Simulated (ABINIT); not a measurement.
ZnSe (Stilleite), treated twice.

The structure is cubic, space group F-43m (No. 216). The conventional cell has a = 5.668 Å, b = 5.668 Å, c = 5.668 Å, α = 90.00°, β = 90.00°, γ = 90.00°. Nearest to Zn lie 4 Se at 2.45 Å. Nearest to Se lie 4 Zn at 2.45 Å. Farther neighbours and most contacts between anions are not listed.

```xyz
2
Lattice="0.0000 2.8338 2.8338 2.8338 0.0000 2.8338 2.8338 2.8338 0.0000" Properties=species:S:1:pos:R:3 pbc="T T T"
Zn    0.0000    0.0000    0.0000
Se    1.4169    1.4169    1.4169
```

The cell and positions come from the Crystallography Open Database and are kept as given unless a step says otherwise.

The first (ABINIT, G0W0 on LDA, norm-conserving files, 4×4×4 mesh, 119 bands, screening to 130.6 eV, Godby-Needs plasmon pole) moved the gap on the mesh from 1.03 eV to 1.99 eV.

**Question.** What gap does the second give (ABINIT, G0W0 on LDA, norm-conserving files, 4×4×4 mesh, 119 bands, screening to 130.6 eV, contour deformation)?

1.96 eV, that is −0.03 eV from the first. These two treatments agree here; that need not hold for other pole counts or grids.

The 4×4×4 mesh is coarse for this cell, which bears on the long-range parts of exchange and screening.

The many-body steps are scalar-relativistic: spin-orbit coupling is not in them.

Measured cost of this study's runs, whether or not they are used above (ABINIT, LDA, ZnSe, 2 atoms, cutoff 48 Ha), all on 4 MPI ranks of Arm Neoverse V2, shared host:

| run | k-mesh | bands | screening cutoff | frequencies | wall time |
| --- | --- | --- | --- | --- | --- |
| SCF | 6×6×6 | – | – | – | 22 s |
| states at fixed density | 4×4×4 | 129 | – | – | 36 s |
| screening | 4×4×4 | 119 | 4.8 Ha | plasmon pole | 43 s |
| G0W0 self-energy | 4×4×4 | 119 | 4.8 Ha | plasmon pole | 2.3 min |
| screening | 4×4×4 | 119 | 4.8 Ha | – | 2.8 min |
| G0W0 self-energy | 4×4×4 | 119 | 4.8 Ha | contour deformation | 1.9 min |

Each time is that of one step. Some steps read the files of earlier runs, which need not all be listed here.

[Paths, hosts, dates, memory and timing lines, banners, echoed tables and standing remarks are left out of the program output.]

[Logs are printed without paths, hosts, clocks, repeated set-up lines and the standing remarks that a program may print on its own settings, such as how far it seeks lower states.]

[Runs of the session that timed out or met a known fault of the program may be left out.]

[Hosts, paths, dates, database ids (printed as entryN), source tags and the programs' standing remarks are cut or masked in the printed files.]

[G0W0 gaps are taken among the corrected bands and points alone; a level outside them can change the order at an edge.]

[Where the unnamed code stands beside ABINIT at settings called matched, ABINIT's density can come from a denser mesh and the files from another edition; pairs whose starting gaps differed by over 0.03 eV were left out, so agreement reads better than it is.]
